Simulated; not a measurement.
# The self-interstitial Be_i (9-fold void) in Be3N2 (P6_3/mmc) at charge +2

Wanted: the geometry of Be_i (9-fold void) at charge +2 in Be3N2 (P6_3/mmc), and the states that it brings. We take a cell of 120 host atoms with 1 Be put in.

Method: plane-wave PAW DFT, PBEsol and r2SCAN; relaxation and single points of a defect supercell at fixed charge in a uniform background.

## (1) Set-up

The cell holds 121 atoms: 73 Be and 48 N. Its edges and angles: a = 9.829 Å, b = 9.829 Å, c = 9.710 Å, α = 90.0°, β = 90.0°, γ = 120.0°. It derives from Be3N2 (space group P6_3/mmc). Nearest the centre at fractional (0.500, 0.833, 0.836): Be121 at 0.00 Å, N118 at 1.84 Å, Be107 at 1.84 Å, Be48 at 1.84 Å, N60 at 1.84 Å, N89 at 1.84 Å, Be76 at 1.84 Å, Be97 at 1.84 Å. The cell carries charge +2.

The host's dielectric constants go in as inputs: (4.54, 4.54, 5.47) for the electrons alone, (11.71, 11.71, 32.82) with the ions, from a response run on this crystal (DFPT, PBEsol) at that run's own cell.

The cell's shortest repeat is 9.7 Å.

## (2) Relaxing the atoms, PBEsol

Each atom starts 0.05 Å or so off its site in a random direction: a symmetric start keeps its symmetry, and would miss off-centre moves and Jahn–Teller distortions. Forces are taken at one point at (¼, ¼, ¼). The cell holds 2 electrons fewer than the neutral one, with a uniform background that keeps it neutral on the whole.

The input, qp2.relax/input.yaml:

```yaml
crystal:
  lattice:
    - [8.51188336, 4.91433815, 0.0]
    - [-8.51188336, 4.91433815, 0.0]
    - [0.0, 0.0, 9.71005664]
  atoms:
    - { symbol: Be, position: [0.0, 0.33333333, 0.07824696] }
    - { symbol: Be, position: [0.16666667, 0.16666667, 0.07824696] }
    - { symbol: Be, position: [0.33333333, 0.0, 0.07824696] }
    - { symbol: Be, position: [0.0, 0.16666667, 0.57824696] }
    - { symbol: Be, position: [0.16666667, 0.0, 0.57824696] }
    - { symbol: Be, position: [0.33333333, 0.33333333, 0.57824696] }
    - { symbol: Be, position: [0.0, 0.16666667, 0.92175304] }
    - { symbol: Be, position: [0.16666667, 0.0, 0.92175304] }
    - { symbol: Be, position: [0.33333333, 0.33333333, 0.92175304] }
    - { symbol: Be, position: [0.0, 0.33333333, 0.42175304] }
    - { symbol: Be, position: [0.16666667, 0.16666667, 0.42175304] }
    - { symbol: Be, position: [0.33333333, 0.0, 0.42175304] }
    - { symbol: Be, position: [0.0, 0.0, 0.25] }
    - { symbol: Be, position: [0.16666667, 0.33333333, 0.25] }
    - { symbol: Be, position: [0.33333333, 0.16666667, 0.25] }
    - { symbol: Be, position: [0.0, 0.0, 0.75] }
    - { symbol: Be, position: [0.16666667, 0.33333333, 0.75] }
    - { symbol: Be, position: [0.33333333, 0.16666667, 0.75] }
    - { symbol: "N", position: [0.0, 0.0, 0.0] }
    - { symbol: "N", position: [0.16666667, 0.33333333, 0.0] }
    - { symbol: "N", position: [0.33333333, 0.16666667, 0.0] }
    - { symbol: "N", position: [0.0, 0.0, 0.5] }
    - { symbol: "N", position: [0.16666667, 0.33333333, 0.5] }
    - { symbol: "N", position: [0.33333333, 0.16666667, 0.5] }
    - { symbol: "N", position: [0.0, 0.33333333, 0.25] }
    - { symbol: "N", position: [0.16666667, 0.16666667, 0.25] }
    - { symbol: "N", position: [0.33333333, 0.0, 0.25] }
    - { symbol: "N", position: [0.0, 0.16666667, 0.75] }
    - { symbol: "N", position: [0.16666667, 0.0, 0.75] }
    - { symbol: "N", position: [0.33333333, 0.33333333, 0.75] }
    - { symbol: Be, position: [0.0, 0.83333333, 0.07824696] }
    - { symbol: Be, position: [0.16666667, 0.66666667, 0.07824696] }
    - { symbol: Be, position: [0.33333333, 0.5, 0.07824696] }
    - { symbol: Be, position: [0.0, 0.66666667, 0.57824696] }
    - { symbol: Be, position: [0.16666667, 0.5, 0.57824696] }
    - { symbol: Be, position: [0.33333333, 0.83333333, 0.57824696] }
    - { symbol: Be, position: [0.0, 0.66666667, 0.92175304] }
    - { symbol: Be, position: [0.16666667, 0.5, 0.92175304] }
    - { symbol: Be, position: [0.33333333, 0.83333333, 0.92175304] }
    - { symbol: Be, position: [0.0, 0.83333333, 0.42175304] }
    - { symbol: Be, position: [0.16666667, 0.66666667, 0.42175304] }
    - { symbol: Be, position: [0.33333333, 0.5, 0.42175304] }
    - { symbol: Be, position: [0.0, 0.5, 0.25] }
    - { symbol: Be, position: [0.16666667, 0.83333333, 0.25] }
    - { symbol: Be, position: [0.33333333, 0.66666667, 0.25] }
    - { symbol: Be, position: [0.0, 0.5, 0.75] }
    - { symbol: Be, position: [0.16666667, 0.83333333, 0.75] }
    - { symbol: Be, position: [0.33333333, 0.66666667, 0.75] }
    - { symbol: "N", position: [0.0, 0.5, 0.0] }
    - { symbol: "N", position: [0.16666667, 0.83333333, 0.0] }
    - { symbol: "N", position: [0.33333333, 0.66666667, 0.0] }
    - { symbol: "N", position: [0.0, 0.5, 0.5] }
    - { symbol: "N", position: [0.16666667, 0.83333333, 0.5] }
    - { symbol: "N", position: [0.33333333, 0.66666667, 0.5] }
    - { symbol: "N", position: [0.0, 0.83333333, 0.25] }
    - { symbol: "N", position: [0.16666667, 0.66666667, 0.25] }
    - { symbol: "N", position: [0.33333333, 0.5, 0.25] }
    - { symbol: "N", position: [0.0, 0.66666667, 0.75] }
    - { symbol: "N", position: [0.16666667, 0.5, 0.75] }
    - { symbol: "N", position: [0.33333333, 0.83333333, 0.75] }
    - { symbol: Be, position: [0.5, 0.33333333, 0.07824696] }
    - { symbol: Be, position: [0.66666667, 0.16666667, 0.07824696] }
    - { symbol: Be, position: [0.83333333, 0.0, 0.07824696] }
    - { symbol: Be, position: [0.5, 0.16666667, 0.57824696] }
    - { symbol: Be, position: [0.66666667, 0.0, 0.57824696] }
    - { symbol: Be, position: [0.83333333, 0.33333333, 0.57824696] }
    - { symbol: Be, position: [0.5, 0.16666667, 0.92175304] }
    - { symbol: Be, position: [0.66666667, 0.0, 0.92175304] }
    - { symbol: Be, position: [0.83333333, 0.33333333, 0.92175304] }
    - { symbol: Be, position: [0.5, 0.33333333, 0.42175304] }
    - { symbol: Be, position: [0.66666667, 0.16666667, 0.42175304] }
    - { symbol: Be, position: [0.83333333, 0.0, 0.42175304] }
    - { symbol: Be, position: [0.5, 0.0, 0.25] }
    - { symbol: Be, position: [0.66666667, 0.33333333, 0.25] }
    - { symbol: Be, position: [0.83333333, 0.16666667, 0.25] }
    - { symbol: Be, position: [0.5, 0.0, 0.75] }
    - { symbol: Be, position: [0.66666667, 0.33333333, 0.75] }
    - { symbol: Be, position: [0.83333333, 0.16666667, 0.75] }
    - { symbol: "N", position: [0.5, 0.0, 0.0] }
    - { symbol: "N", position: [0.66666667, 0.33333333, 0.0] }
    - { symbol: "N", position: [0.83333333, 0.16666667, 0.0] }
    - { symbol: "N", position: [0.5, 0.0, 0.5] }
    - { symbol: "N", position: [0.66666667, 0.33333333, 0.5] }
    - { symbol: "N", position: [0.83333333, 0.16666667, 0.5] }
    - { symbol: "N", position: [0.5, 0.33333333, 0.25] }
    - { symbol: "N", position: [0.66666667, 0.16666667, 0.25] }
    - { symbol: "N", position: [0.83333333, 0.0, 0.25] }
    - { symbol: "N", position: [0.5, 0.16666667, 0.75] }
    - { symbol: "N", position: [0.66666667, 0.0, 0.75] }
    - { symbol: "N", position: [0.83333333, 0.33333333, 0.75] }
    - { symbol: Be, position: [0.5, 0.83333333, 0.07824696] }
    - { symbol: Be, position: [0.66666667, 0.66666667, 0.07824696] }
    - { symbol: Be, position: [0.83333333, 0.5, 0.07824696] }
    - { symbol: Be, position: [0.5, 0.66666667, 0.57824696] }
    - { symbol: Be, position: [0.66666667, 0.5, 0.57824696] }
    - { symbol: Be, position: [0.83333333, 0.83333333, 0.57824696] }
    - { symbol: Be, position: [0.5, 0.66666667, 0.92175304] }
    - { symbol: Be, position: [0.66666667, 0.5, 0.92175304] }
    - { symbol: Be, position: [0.83333333, 0.83333333, 0.92175304] }
    - { symbol: Be, position: [0.5, 0.83333333, 0.42175304] }
    - { symbol: Be, position: [0.66666667, 0.66666667, 0.42175304] }
    - { symbol: Be, position: [0.83333333, 0.5, 0.42175304] }
    - { symbol: Be, position: [0.5, 0.5, 0.25] }
    - { symbol: Be, position: [0.66666667, 0.83333333, 0.25] }
    - { symbol: Be, position: [0.83333333, 0.66666667, 0.25] }
    - { symbol: Be, position: [0.5, 0.5, 0.75] }
    - { symbol: Be, position: [0.66666667, 0.83333333, 0.75] }
    - { symbol: Be, position: [0.83333333, 0.66666667, 0.75] }
    - { symbol: "N", position: [0.5, 0.5, 0.0] }
    - { symbol: "N", position: [0.66666667, 0.83333333, 0.0] }
    - { symbol: "N", position: [0.83333333, 0.66666667, 0.0] }
    - { symbol: "N", position: [0.5, 0.5, 0.5] }
    - { symbol: "N", position: [0.66666667, 0.83333333, 0.5] }
    - { symbol: "N", position: [0.83333333, 0.66666667, 0.5] }
    - { symbol: "N", position: [0.5, 0.83333333, 0.25] }
    - { symbol: "N", position: [0.66666667, 0.66666667, 0.25] }
    - { symbol: "N", position: [0.83333333, 0.5, 0.25] }
    - { symbol: "N", position: [0.5, 0.66666667, 0.75] }
    - { symbol: "N", position: [0.66666667, 0.5, 0.75] }
    - { symbol: "N", position: [0.83333333, 0.83333333, 0.75] }
    - { symbol: Be, position: [0.5, 0.833333, 0.835757] }
  host:
    repeats: [2, 2, 1]
    atoms:
      - { symbol: Be, position: [0.0, 0.66666667, 0.07824696] }
      - { symbol: Be, position: [0.33333333, 0.33333333, 0.07824696] }
      # ... 28 more atoms of the perfect host
total_charge: 2
basis:
  ecutwfc: 420
  xc_grid: 2
hamiltonian:
  xc: pbesol
kpoints:
  mp_grid: { grid: [1, 1, 1], shift: [0.25, 0.25, 0.25] }
scf:
  occupations: { method: fixed }
  max_iter: 80
output:
  forces: true
  charged_corrections:
    epsilon: [4.54, 4.54, 5.47]
    static_epsilon: [11.71, 11.71, 32.82]
    defect_position: [0.5, 0.833333, 0.835757]
relax:
  f_tol: 0.02
  max_steps: 80
  random_displacement: { amplitude: 0.05, seed: 5312 }
checkpoint:
  write: "../qp2.relax.run"
  compress: false
  write_wavefunctions: true
  write_every: 100000
```

Started as:

```console
> dft run input.yaml --threads 4 --pin off --max-ram 7536MiB --backend cpu --events-out ev --progress --plain --runs-dir out
```

Numbers of over 12 decimals in the logs are rounded to 6 here.

The log of the run:

```text
[... repeated set-up lines and file paths are left out, and long positions are rounded to six places ...]
Engine: dft, aarch64-unknown-linux-gnu
Pseudopotentials: kind: paw
Pseudopotential: Be, paw, valence charge 2, recommended cutoff 420 eV (normal), Be.paw
Pseudopotential: N, paw, valence charge 5, recommended cutoff 420 eV (normal), N.paw
Functional definition: PBEsol
  exchange = pbesol_x
  correlation = pbesol_c
Crystal: 121 atoms, lattice volume = 812.349 Å³
Basis set: ecut = 420 eV, 15933 PW (Γ), exchange–correlation on 144×144×144 points (8 copies of the dense FFT grid, shifted against one another)
Bands: 313, of which v1, the nominal top of the filled ones, is band 192 counted from 1 (191 counted from 0)
Symmetry: 1 space group operations
k-points: 1
Non-local potential: Be, projectors of the file, l = 0: 2, l = 1: 2, l = 2: 1
Non-local potential: N, projectors of the file, l = 0: 2, l = 1: 2, l = 2: 1
PAW form: soft (Blöchl's): semilocal exchange-correlation on the pseudo side does not see the compensation charge
PAW frozen core: Be, regenerated for the run's functional, and the local potential with it (the file was generated under x = pbe(κ = 0.804, μ = 0.219515), c = pbe(β = 0.066725))
PAW frozen core: N, regenerated for the run's functional, and the local potential with it (the file was generated under x = pbe(κ = 0.804, μ = 0.219515), c = pbe(β = 0.066725))
PAW one-centre angular grid: Be, 110 points (default); XC on 64 Gauss nodes
PAW one-centre angular grid: N, 110 points (default); XC on 64 Gauss nodes
Initial density: superposition of atomic densities (neutral atoms scaled as one to the charged cell's electrons: chi_scale 0, normalization atom), corrected by the library's trained network
Initial wavefunctions: pseudopotential atomic-orbital guess
Functional: x = pbesol(κ = 0.804, μ = 0.123457), c = pbesol(β = 0.046)
SCF iter   1: F=—  HF=-24909.436787 eV  |F-HF|=—  |Δ(HF+E_count)|=         —  Δρ=4.38e-3  dr2=3.81e-1  ethr=1.77e-3  ⟨swp⟩=6.0  Hψ=1306  notcnv=0  defer=118
preconditioner: auto → Resta (q_TF=auto, 2.408 Å⁻¹)  ε∞=3.7  [insulator: Δε(μ)=3.384 eV  Ē_g=15.475 eV  n_scr=198 (ndim 8)  ℏωp=25.5 eV  f_vac=0.000  ε∞_Penn≈3.7]
SCF iter   2: F=—  HF=-24909.356614 eV  |F-HF|=—  |Δ(HF+E_count)|=   8.02e-2  Δρ=2.03e-3  dr2=6.04e-2  ethr=9.93e-5  ⟨swp⟩=3.0  Hψ=376  notcnv=0  defer=119
SCF iter   3: F=—  HF=-24909.337609 eV  |F-HF|=—  |Δ(HF+E_count)|=   1.90e-2  Δρ=8.39e-4  dr2=6.52e-3  ethr=1.57e-5  ⟨swp⟩=4.0  Hψ=347  notcnv=0  defer=119
SCF iter   4: F=—  HF=-24909.335501 eV  |F-HF|=—  |Δ(HF+E_count)|=   2.11e-3  Δρ=2.89e-4  dr2=6.00e-4  ethr=1.70e-6  ⟨swp⟩=2.0  Hψ=459  notcnv=0  defer=119
SCF iter   5: F=—  HF=-24909.335368 eV  |F-HF|=—  |Δ(HF+E_count)|=   1.33e-4  Δρ=7.82e-5  dr2=3.93e-5  ethr=1.56e-7  ⟨swp⟩=2.0  Hψ=387  notcnv=0  defer=119
SCF iter   6: F=-24909.335361 eV  HF=-24909.335362 eV  |F-HF|=3.79e-7  |Δ(HF+E_count)|=   6.80e-6  Δρ=2.38e-5  dr2=2.92e-6  ethr=2.60e-9  ⟨swp⟩=4.0  Hψ=750  notcnv=0
SCF 1 converged in 6 iterations: F = -24909.335361 eV  dr2 = 2.92e-6
  greatest PAW one-centre occupation: 0.790 electrons in one spin orbital (limit 2), on the N atom at site 29 (counted from 0), in its partial waves of l = 0
relax step   1: F+E_penalty+E_count = -24909.33536117 eV  Δ(F+E_penalty+E_count) = +0.000e0 eV  max|allowed force component| = 3.962e0 eV/Å  Δτ_max = 0.0000 Å  (6 SCF iters, dr2 threshold 1.00e-5 eV, accepted)
[... the SCF cycles and remarks between the steps are left out from here to the last step ...]
relax step   2: F+E_penalty+E_count = -24912.86082902 eV  Δ(F+E_penalty+E_count) = -3.525e0 eV  max|allowed force component| = 2.105e0 eV/Å  Δτ_max = 0.0940 Å  (5 SCF iters, dr2 threshold 1.00e-4 eV, accepted)
relax step   3: F+E_penalty+E_count = -24914.66406202 eV  Δ(F+E_penalty+E_count) = -1.803e0 eV  max|allowed force component| = 6.943e-1 eV/Å  Δτ_max = 0.2000 Å  (6 SCF iters, dr2 threshold 1.00e-4 eV, accepted)
relax step   4: F+E_penalty+E_count = -24914.95210680 eV  Δ(F+E_penalty+E_count) = -2.880e-1 eV  max|allowed force component| = 1.577e-1 eV/Å  Δτ_max = 0.1484 Å  (5 SCF iters, dr2 threshold 5.24e-5 eV, accepted)
relax step   5: F+E_penalty+E_count = -24914.95727493 eV  Δ(F+E_penalty+E_count) = -5.168e-3 eV  max|allowed force component| = 1.514e-2 eV/Å  Δτ_max = 0.0373 Å  (5 SCF iters, dr2 threshold 1.56e-6 eV, accepted)
iter 1 solved again at ethr=5.80e-11 eV; its pass at ethr=3.10e-3 eV (dr2=2.23e-7 eV) is discarded
SCF iter   1: F=—  HF=-24914.956368 eV  |F-HF|=—  |Δ(HF+E_count)|=         —  Δρ=6.04e-6  dr2=2.25e-7  ethr=5.80e-11  ⟨swp⟩=1.0  Hψ=707  notcnv=0  defer=117
SCF iter   2: F=—  HF=-24914.957275 eV  |F-HF|=—  |Δ(HF+E_count)|=   9.07e-4  Δρ=2.64e-6  dr2=4.09e-8  ethr=2.60e-11  ⟨swp⟩=2.0  Hψ=884  notcnv=0
SCF iter   3: F=-24914.957275 eV  HF=-24914.957275 eV  |F-HF|=4.37e-10  |Δ(HF+E_count)|=   1.07e-9  Δρ=1.45e-6  dr2=1.27e-8  ethr=1.07e-11  ⟨swp⟩=1.0  Hψ=669  notcnv=0
SCF 6 converged in 3 iterations: F = -24914.957275 eV  dr2 = 1.27e-8
relax step   6: F+E_penalty+E_count = -24914.95727499 eV  Δ(F+E_penalty+E_count) = -6.035e-8 eV  max|allowed force component| = 1.513e-2 eV/Å  Δτ_max = 0.0000 Å  (3 SCF iters, accepted)
NSCF: frozen V_eff on 1 k-points
the band table was solved once a step of the walk had ended and its energy, with any forces and stress, was formed, with the checks that follow a solve (1661 applications of the Hamiltonian). They found nothing against the state; [...]
SCF converged after 3 iterations
Free energy (F): -24914.957275 eV
Harris-Foulkes:  -24914.957275 eV  (|F-HF|=4.37e-10)
Internal energy: -24914.957275 eV  (E = F + TS)
E sigma→0 (E₀):  -24914.957275 eV
Fermi energy:    7.786709 eV
--- Per-component energies (eV) ---
  E_band       = 691.297834
  E_kinetic    = 7970.104996
  E_local      = -9710.533046  (includes V_loc(G=0)·N_el)
  E_nonlocal   = 2520.622183
  E_hartree    = 3093.748601
  E_xc         = -4340.123793
  E_vxc        = -5234.815730  (∫ρ·V_xc dr)
  E_paw        = -10076.889930  (= ΣΔE_a)
  E_vpaw       = -1041.582281  (= ΣTr[D̂ρ^β])
  E_aug_tail   = 0.004640  (compensation charges beyond the density's cutoff)
  E_ewald      = -14373.935456
  E_core_change = 2.044531  (= ΣΔE_core)
  E_smearing   = -0.000000  (= −TS)
  E_closure    = -0.000000  (closes the sum)
  E_deformation_potential = 37.711739  (in the stress; not in F)
  Σ components = -24914.957275   (vs F -24914.957275, Δ=0.00e0)
--- Forces (eV/Å), atoms counted from 1 ---
  atom   1  Be     0.00047985     0.00068019     0.00020562
  atom   2  Be     0.00071362     0.00072363    -0.00185777
  [... 36 atoms left out ...]
  atom  39  Be     0.00674818     0.00290219    -0.00192187
  [... 8 atoms left out ...]
  atom  48  Be     0.00029449    -0.00810529    -0.00182614
  [... 11 atoms left out ...]
  atom  60  N      0.00415139     0.00225521     0.00306618
  [... 7 atoms left out ...]
  atom  68  Be    -0.00031735    -0.00700471    -0.00027732
  [... 7 atoms left out ...]
  atom  76  Be    -0.00788729     0.00421553    -0.00002155
  [... 12 atoms left out ...]
  atom  89  N      0.00116655    -0.00551899     0.00045359
  [... 7 atoms left out ...]
  atom  97  Be    -0.00565352     0.00303387     0.00102226
  [... 9 atoms left out ...]
  atom 107  Be     0.00974197     0.00579773    -0.00024939
  [... 10 atoms left out ...]
  atom 118  N     -0.00428749     0.00254840     0.00077821
  [... 2 atoms left out ...]
  atom 121  Be    -0.00301813    -0.00178718    -0.00364800
  max |Σ_I F_I| component: 5.32e-5 eV/Å
--- Charged-cell corrections in eV (Makov–Payne, q = +2.000 e, ε = [11.710, 11.710, 32.820]) ---
  F (periodic)     = -24914.957275  (uncorrected; the corrections below are reported, never added to it)
  E_corr1          = +0.497151  (monopole, q²α_M/2ε̄L, of the cell on which ε is isotropic)
  F Makov-Payne    = -24914.460124  (F + E_corr1; no measured alignment; for a localised charge, not one spread in a band: unchecked)
  no potential alignment in this run, which stands beside a crystal: run the host's input off dft write-host-input, and read the two finished runs by dft place-levels (neither reads a slab, a wire or a sheet, whose cell leaves a vacuum)
--- Band table (eV) ---
  k-point 0: bands = ["-8.3725", "-7.9657", "-7.8094", "-7.7886", [... 305 left out ...] "19.5662", "19.5670", "19.6107", "19.6992"]
--- Relaxed structure (6 steps of the walk, 6 accepted, 0 SCFs on fresh bases) ---
  F+E_penalty+E_count = -24914.95727499 eV   max|allowed force component| = 1.513e-2 eV/Å
  atoms:
    - { symbol: Be, position: [0.001099, 0.334345, 0.078447] }
    - { symbol: Be, position: [0.166672, 0.166517, 0.079365] }
    [... 36 atoms left out ...]
    - { symbol: Be, position: [0.327042, 0.833095, 0.931925] }
    [... 8 atoms left out ...]
    - { symbol: Be, position: [0.318344, 0.651537, 0.709862] }
    [... 11 atoms left out ...]
    - { symbol: N, position: [0.340728, 0.833051, 0.751259] }
    [... 7 atoms left out ...]
    - { symbol: Be, position: [0.672702, 0.005881, 0.931860] }
    [... 7 atoms left out ...]
    - { symbol: Be, position: [0.499883, 0.014599, 0.709841] }
    [... 12 atoms left out ...]
    - { symbol: N, position: [0.658989, -0.007813, 0.751268] }
    [... 7 atoms left out ...]
    - { symbol: Be, position: [0.499886, 0.660244, 0.931918] }
    [... 9 atoms left out ...]
    - { symbol: Be, position: [0.681401, 0.833072, 0.709852] }
    [... 10 atoms left out ...]
    - { symbol: N, position: [0.499858, 0.673914, 0.751278] }
    [... 2 atoms left out ...]
    - { symbol: Be, position: [0.499830, 0.833013, 0.794890] }
```

Wall time 79 s (4 threads of Arm Neoverse V1, shared host); peak memory 1.7 GiB; 5 min of CPU time.

Step by step:

```
step  energy less that of the first step (eV)  largest force component (eV/Å)
   1                                   0.0000                          3.9622
   2                                  -3.5255                          2.1053
   3                                  -5.3287                          0.6943
   4                                  -5.6167                          0.1577
   5                                  -5.6219                          0.0151
   6                                  -5.6219                          0.0151
```

The atoms that moved most (Å, from the sites as typed, ahead of the random displacement, the mean shift of all atoms taken out):

```
 atom      dx      dy      dz  length
 Be48   0.000  -0.147  -0.391   0.418
 Be76  -0.126   0.073  -0.391   0.418
Be107   0.126   0.073  -0.391   0.417
Be121   0.000  -0.001  -0.398   0.398
 Be35   0.000  -0.161  -0.013   0.161
 Be64  -0.139   0.079  -0.013   0.161
 Be96   0.139   0.079  -0.013   0.160
  N54   0.000  -0.018   0.129   0.130
```

The largest force component ends at 0.0151 eV/Å, within the tolerance of 0.02 eV/Å. The energy fell by 5.62 eV, counted from the randomly displaced start.

Neighbours of Be121 at the end:

```
 atom  distance (Å)
 N118         1.620
  N60         1.620
  N89         1.621
 Be48         1.966
Be107         1.966
 Be76         1.966
 Be97         2.157
 Be68         2.158
 Be39         2.158
```

(Continued in part 2 of 2.)

[Logs are printed without paths, hosts, clocks, repeated set-up lines and the standing remarks that a program may print on its own settings, such as how far it seeks lower states.]

[Hosts, paths, dates, database ids (printed as entryN), source tags and the programs' standing remarks are cut or masked in the printed files.]

[A defect's name tells the site on which it was built; relaxed atoms can leave that site.]

[For some hosts the program warned that the k-mesh of the response run may be too coarse for force constants and the static dielectric constant; such warnings are not shown here.]
